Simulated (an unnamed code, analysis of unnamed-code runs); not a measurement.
# Where V_N puts its levels in the gap of BN (F-43m)

Wanted: the transition levels of a vacancy in BN (F-43m), from a cell of 64 host atoms with 1 N taken out.

Program: the unnamed code. Level of theory: place-levels on LDA runs: charge-transition levels and formation energies with image-charge correction and potential alignment at the atomic sites. Results are calculated unless marked as measured.

### Step 1. The starting structure

The cell holds 63 atoms: 32 B and 31 N. Its edges and angles: a = 7.161 Å, b = 7.161 Å, c = 7.161 Å, α = 90.0°, β = 90.0°, γ = 90.0°. It derives from BN (space group F-43m). Nearest the centre at fractional (0.375, 0.375, 0.375): B11 at 1.55 Å, B18 at 1.55 Å, B33 at 1.55 Å, B56 at 1.55 Å, N13 at 2.53 Å, N14 at 2.53 Å, N5 at 2.53 Å, N6 at 2.53 Å.

Structure file:

```xyz
63
Lattice="7.1611 0.0000 0.0000 0.0000 0.0000 -7.1611 0.0000 7.1611 0.0000" Properties=species:S:1:pos:R:3 pbc="T T T"
B     0.0000    0.0000    0.0000
B     0.0000    1.7903   -1.7903
B     1.7903    1.7903    0.0000
B     1.7903    0.0000   -1.7903
N     0.8951    2.6854   -0.8951
N     0.8951    0.8951   -2.6854
N     2.6854    0.8951   -0.8951
B     0.0000    3.5806    0.0000
B     0.0000    5.3708   -1.7903
B     1.7903    5.3708    0.0000
B     1.7903    3.5806   -1.7903
N     0.8951    6.2660   -0.8951
N     0.8951    4.4757   -2.6854
N     2.6854    4.4757   -0.8951
N     2.6854    6.2660   -2.6854
B     0.0000    0.0000   -3.5806
B     0.0000    1.7903   -5.3708
B     1.7903    1.7903   -3.5806
B     1.7903    0.0000   -5.3708
N     0.8951    2.6854   -4.4757
N     0.8951    0.8951   -6.2660
N     2.6854    0.8951   -4.4757
N     2.6854    2.6854   -6.2660
B     0.0000    3.5806   -3.5806
B     0.0000    5.3708   -5.3708
B     1.7903    5.3708   -3.5806
B     1.7903    3.5806   -5.3708
N     0.8951    6.2660   -4.4757
N     0.8951    4.4757   -6.2660
N     2.6854    4.4757   -4.4757
N     2.6854    6.2660   -6.2660
B     3.5806    0.0000    0.0000
B     3.5806    1.7903   -1.7903
B     5.3708    1.7903    0.0000
B     5.3708    0.0000   -1.7903
N     4.4757    2.6854   -0.8951
N     4.4757    0.8951   -2.6854
N     6.2660    0.8951   -0.8951
N     6.2660    2.6854   -2.6854
B     3.5806    3.5806    0.0000
B     3.5806    5.3708   -1.7903
B     5.3708    5.3708    0.0000
B     5.3708    3.5806   -1.7903
N     4.4757    6.2660   -0.8951
N     4.4757    4.4757   -2.6854
N     6.2660    4.4757   -0.8951
N     6.2660    6.2660   -2.6854
B     3.5806    0.0000   -3.5806
B     3.5806    1.7903   -5.3708
B     5.3708    1.7903   -3.5806
B     5.3708    0.0000   -5.3708
N     4.4757    2.6854   -4.4757
N     4.4757    0.8951   -6.2660
N     6.2660    0.8951   -4.4757
N     6.2660    2.6854   -6.2660
B     3.5806    3.5806   -3.5806
B     3.5806    5.3708   -5.3708
B     5.3708    5.3708   -3.5806
B     5.3708    3.5806   -5.3708
N     4.4757    6.2660   -4.4757
N     4.4757    4.4757   -6.2660
N     6.2660    4.4757   -4.4757
N     6.2660    6.2660   -6.2660
```

Screening for the image-charge correction: ε∞ = 4.61, ε0 = 6.79, computed on the host (DFPT, PBEsol, on the LDA cell), and a cell off the functional's own equilibrium shifts the ionic part.

The cell's shortest repeat is 7.2 Å.

### Step 2. What was run first

Levels follow from differences of total energies between charge states, each relaxed by itself.

Each atom starts 0.05 Å or so off its site in a random direction: a symmetric start keeps its symmetry, and would miss off-centre moves and Jahn–Teller distortions. Forces are taken at the zone centre alone. The cell holds 1 electron fewer than the neutral one, with a uniform background that keeps it neutral on the whole.

The sampling was tested on the host first: at the k-points planned (1x1x1 Gamma-centred) its energy lies 0.043 eV an atom from the dense-mesh value, so the final energies take a denser sampling.

One state's input; the others differ in charge, spin, start and seed, and in occupations where the table says so.

Input file qp1.relax_smeared/input.yaml:

```yaml
crystal:
  lattice:
    - [7.16112293, 0.0, 0.0]
    - [0.0, 0.0, -7.16112293]
    - [0.0, 7.16112293, 0.0]
  atoms:
    - { symbol: B, position: [0.0, 0.0, 0.0] }
    - { symbol: B, position: [0.0, 0.25, 0.25] }
    - { symbol: B, position: [0.25, 0.0, 0.25] }
    - { symbol: B, position: [0.25, 0.25, 0.0] }
    - { symbol: "N", position: [0.125, 0.125, 0.375] }
    - { symbol: "N", position: [0.125, 0.375, 0.125] }
    - { symbol: "N", position: [0.375, 0.125, 0.125] }
    - { symbol: B, position: [0.0, 0.0, 0.5] }
    - { symbol: B, position: [0.0, 0.25, 0.75] }
    - { symbol: B, position: [0.25, 0.0, 0.75] }
    - { symbol: B, position: [0.25, 0.25, 0.5] }
    - { symbol: "N", position: [0.125, 0.125, 0.875] }
    - { symbol: "N", position: [0.125, 0.375, 0.625] }
    - { symbol: "N", position: [0.375, 0.125, 0.625] }
    - { symbol: "N", position: [0.375, 0.375, 0.875] }
    - { symbol: B, position: [0.0, 0.5, 0.0] }
    - { symbol: B, position: [0.0, 0.75, 0.25] }
    - { symbol: B, position: [0.25, 0.5, 0.25] }
    - { symbol: B, position: [0.25, 0.75, 0.0] }
    - { symbol: "N", position: [0.125, 0.625, 0.375] }
    - { symbol: "N", position: [0.125, 0.875, 0.125] }
    - { symbol: "N", position: [0.375, 0.625, 0.125] }
    - { symbol: "N", position: [0.375, 0.875, 0.375] }
    - { symbol: B, position: [0.0, 0.5, 0.5] }
    - { symbol: B, position: [0.0, 0.75, 0.75] }
    - { symbol: B, position: [0.25, 0.5, 0.75] }
    - { symbol: B, position: [0.25, 0.75, 0.5] }
    - { symbol: "N", position: [0.125, 0.625, 0.875] }
    - { symbol: "N", position: [0.125, 0.875, 0.625] }
    - { symbol: "N", position: [0.375, 0.625, 0.625] }
    - { symbol: "N", position: [0.375, 0.875, 0.875] }
    - { symbol: B, position: [0.5, 0.0, 0.0] }
    - { symbol: B, position: [0.5, 0.25, 0.25] }
    - { symbol: B, position: [0.75, 0.0, 0.25] }
    - { symbol: B, position: [0.75, 0.25, 0.0] }
    - { symbol: "N", position: [0.625, 0.125, 0.375] }
    - { symbol: "N", position: [0.625, 0.375, 0.125] }
    - { symbol: "N", position: [0.875, 0.125, 0.125] }
    - { symbol: "N", position: [0.875, 0.375, 0.375] }
    - { symbol: B, position: [0.5, 0.0, 0.5] }
    - { symbol: B, position: [0.5, 0.25, 0.75] }
    - { symbol: B, position: [0.75, 0.0, 0.75] }
    - { symbol: B, position: [0.75, 0.25, 0.5] }
    - { symbol: "N", position: [0.625, 0.125, 0.875] }
    - { symbol: "N", position: [0.625, 0.375, 0.625] }
    - { symbol: "N", position: [0.875, 0.125, 0.625] }
    - { symbol: "N", position: [0.875, 0.375, 0.875] }
    - { symbol: B, position: [0.5, 0.5, 0.0] }
    - { symbol: B, position: [0.5, 0.75, 0.25] }
    - { symbol: B, position: [0.75, 0.5, 0.25] }
    - { symbol: B, position: [0.75, 0.75, 0.0] }
    - { symbol: "N", position: [0.625, 0.625, 0.375] }
    - { symbol: "N", position: [0.625, 0.875, 0.125] }
    - { symbol: "N", position: [0.875, 0.625, 0.125] }
    - { symbol: "N", position: [0.875, 0.875, 0.375] }
    - { symbol: B, position: [0.5, 0.5, 0.5] }
    - { symbol: B, position: [0.5, 0.75, 0.75] }
    - { symbol: B, position: [0.75, 0.5, 0.75] }
    - { symbol: B, position: [0.75, 0.75, 0.5] }
    - { symbol: "N", position: [0.625, 0.625, 0.875] }
    - { symbol: "N", position: [0.625, 0.875, 0.625] }
    - { symbol: "N", position: [0.875, 0.625, 0.625] }
    - { symbol: "N", position: [0.875, 0.875, 0.875] }
  host:
    repeats: [2, 2, 2]
    atoms:
      - { symbol: B, position: [0.0, 0.0, 0.0] }
      - { symbol: B, position: [0.0, 0.5, 0.5] }
      # ... 6 more atoms of the perfect host
total_charge: 1
basis:
  ecutwfc: 420
  xc_grid: 2
hamiltonian:
  xc: lda
kpoints:
  mp_grid: { grid: [1, 1, 1] }
scf:
  occupations: { method: fermi_dirac, width: 0.01 }
  max_iter: 100
output:
  forces: true
  charged_corrections:
    epsilon: 4.61
    static_epsilon: 6.79
    defect_position: [0.375, 0.375, 0.375]
relax:
  f_tol: 0.01
  max_steps: 80
  random_displacement: { amplitude: 0.05, seed: 3465 }
checkpoint:
  write: "../qp1.relax_smeared.run"
  compress: false
  write_wavefunctions: true
  write_every: 100000
```

Command:

```sh
$ dft run input.yaml --threads 4 --pin off --max-ram 8478MiB --backend cpu --events-out ev --progress --plain --runs-dir out
```

Defect states can disperse in a cell of this size, so the energy is taken again at a 2×2×2 shifted mesh, on the relaxed structure.

The run of this state that the levels use, under LDA:

Input file qp1.point/input.yaml:

```yaml
crystal:
  checkpoint: "../qp1.relax_smeared.run"
  host: checkpoint
total_charge: 1
basis:
  ecutwfc: 420
  xc_grid: 2
hamiltonian:
  xc: lda
kpoints:
  mp_grid: { grid: [2, 2, 2], shift: [0.5, 0.5, 0.5] }
scf:
  occupations: { method: fermi_dirac, width: 0.01 }
  max_iter: 100
output:
  forces: true
  eigenvalues: true
  charged_corrections:
    epsilon: 4.61
    static_epsilon: 6.79
    defect_position: [0.375, 0.375, 0.375]
  eigenstates: { localisation: true }
  populations: true
  band_densities: [{ bands: [v1, v1] }, { bands: [c1, c1] }]
  write_density: true
  write_potential: true
  volumetric_format: npy
checkpoint:
  write: "../qp1.point.run"
  compress: false
  write_wavefunctions: false
  write_every: 100000
```

Relaxations under LDA at the zone centre alone; times on 4 threads of Arm Neoverse V2, shared host:

```
charge  moment (μB)  occupations    outcome  steps  largest displacement against the far atoms (Å)   time
     0            1  fermi-dirac  converged     12                                            0.31   33 s
    +1            0  fermi-dirac  converged      6                                            0.11  6.7 s
    +2            1  fermi-dirac  converged     12                                            0.24   27 s
```

Single points under LDA at a 2×2×2 shifted mesh; times on 4 threads of Arm Neoverse V2, shared host:

```
charge  moment (μB)  occupations    outcome  time
     0            1  fermi-dirac  converged  39 s
    +1            0  fermi-dirac  converged  15 s
    +2            1  fermi-dirac  converged  39 s
```

Distances (Å) from the ideal centre to the nearest atoms after relaxation with LDA:

```
charge  moment (μB)      1.      2.      3.      4.      5.      6.
     0            1  B 1.58  B 1.58  B 1.59  B 1.86  N 2.50  N 2.50
    +1            0  B 1.65  B 1.66  B 1.66  B 1.66  N 2.51  N 2.51
    +2            1  B 1.79  B 1.79  B 1.79  B 1.79  N 2.51  N 2.51
```

### Step 3. Placing the levels, LDA

A charged cell interacts with its images and the background, and its potential has another zero than the host's. place-levels removes the first by a point-charge model, screened by the static dielectric constant since the ions have relaxed around the charge, and the second by comparing potentials at atoms far from the defect.

The host is a run of the defect-free crystal in the same cutoffs, grids and k-points, so that basis and sampling errors cancel in part in the differences. The host is run in a cell of 8 atoms on a matching mesh. Its band edges are searched through the zone by a band path, so the gap is smaller than, or equal to, that on the mesh. Chemical potentials are energies per atom of N (N2 molecule), run with the same functional and cutoff.

Input file levels.point.yaml:

```yaml
host:
  run: host.point.run
states: [q0_M1.point.run, qp1.point.run, qp2_M1.point.run]
geometry_from:
  q0_M1.point.run: q0_M1.relax_smeared.run
  qp1.point.run: qp1.relax_smeared.run
  qp2_M1.point.run: qp2_M1.relax_smeared.run
chemical_potentials:
  "N":
    energy: -373.57575
    dataset: "<sha256 of the dataset>"
epsilon: 4.61
static_epsilon: 6.79
vertical:
  - { from: qp1.point.run, to: qp1.point_neutral.run }
  - { from: qp2_M1.point.run, to: qp2_M1.point_neutral.run }
```

Command:

```sh
$ dft place-levels levels.point.yaml -- --threads 4 --pin off --max-ram 8478MiB
```

Numbers of over 12 decimals in the logs are rounded to 6 here.

The log of the run:

```text
[... repeated set-up lines and file paths are left out, and long positions are rounded to six places ...]
(+2/+1) 0.372 eV beneath the valence edge, in the valence band
(+1/0) 4.133 eV above the valence edge, 0.258 eV under the conduction edge
formation energy of charge +2: +4.983 eV with the Fermi level at the valence edge
formation energy of charge +1: +4.611 eV with the Fermi level at the valence edge
formation energy of charge 0: +8.744 eV with the Fermi level at the valence edge
vertical +1 to 0: no energy, since no alignment is typed
  the change from vertical[0].from (qp1.point.run) to vertical[0].to (qp1.point_neutral.run): by its potential at epsilon 4.61 it stands at 0.374 0.375 0.375, with an rms radius of about 2.4 Å (1.4 1.4 1.4 Å across the planes of the cell's vectors); [...]
vertical +2 to 0: no energy, since no alignment is typed
  the change from vertical[1].from (qp2_M1.point.run) to vertical[1].to (qp2_M1.point_neutral.run): by its potential at epsilon 4.61 it stands at 0.375 0.375 0.375, with an rms radius of about 2.5 Å (1.4 1.4 1.4 Å across the planes of the cell's vectors); [...]
  edges by lda, gap 4.391 eV; the host is sampled to repeats of 20.25 Å
  the defect's cells are sampled to repeats of 20.25 Å, like sampling
  charge +2: -16491.2371 eV with its correction of +0.651 eV, at epsilon 6.79, aligned at sites: -0.5147 eV, mean over 35 atomic sites at or beyond 3.58 Å from the defect at [0.3750, 0.3750, 0.3750], with +0.000000 for the charge's moments and without [...]
  charge +1: -16480.2158 eV with its correction of +0.026 eV, at epsilon 6.79, aligned at sites: -0.3938 eV, mean over 35 atomic sites at or beyond 3.58 Å from the defect at [0.3750, 0.3750, 0.3750], with +0.000000 for the charge's moments and without [...]
  charge 0: +0.000 eV for its dipole among its images, +0.000 omitted
  of states[2] (qp2_M1.point.run): it parts from the run at its places by a charge that spreads by about 1.4 Å along one vector (1.2 Å or more is wide), by its potential at epsilon 4.61, taken for that of held ions (one typed too small widens it), where the [...]
  of states[1] (qp1.point.run): how wide its charge is, is not read beside other atoms or cores, and a band state would take no correction. [...]
  of states[0] (q0_M1.point.run): its alignment with the host at atomic sites is doubtful: the mean over the far sites moves by -0.0561 eV from their farther parts to their nearer, more than 0.05 eV. [...]
  of vertical[0].from (qp1.point.run): it parts from the run at its places by a charge that spreads by about 1.4 Å along one vector (1.2 Å or more is wide), by its potential at epsilon 4.61, taken for that of held ions (one typed too small widens it), where [...]
  of vertical[1].from (qp2_M1.point.run): it parts from the run at its places by a charge that spreads by about 1.4 Å along one vector (1.2 Å or more is wide), by its potential at epsilon 4.61, taken for that of held ions (one typed too small widens it), [...]
```

The job ended after 0.28 s (4 threads of Arm Neoverse V2, shared host).

[end of part 1 of 2]

[Logs are printed without paths, hosts, clocks, repeated set-up lines and the standing remarks that a program may print on its own settings, such as how far it seeks lower states.]

[Hosts, paths, dates, database ids (printed as entryN), source tags and the programs' standing remarks are cut or masked in the printed files.]

[Where a table of states has a column of steps, it counts the stored structures, which are thinned; the runs took as many ionic steps or more.]

[A defect's name tells the site on which it was built; relaxed atoms can leave that site.]

[For some hosts the program warned that the k-mesh of the response run may be too coarse for force constants and the static dielectric constant; such warnings are not shown here.]
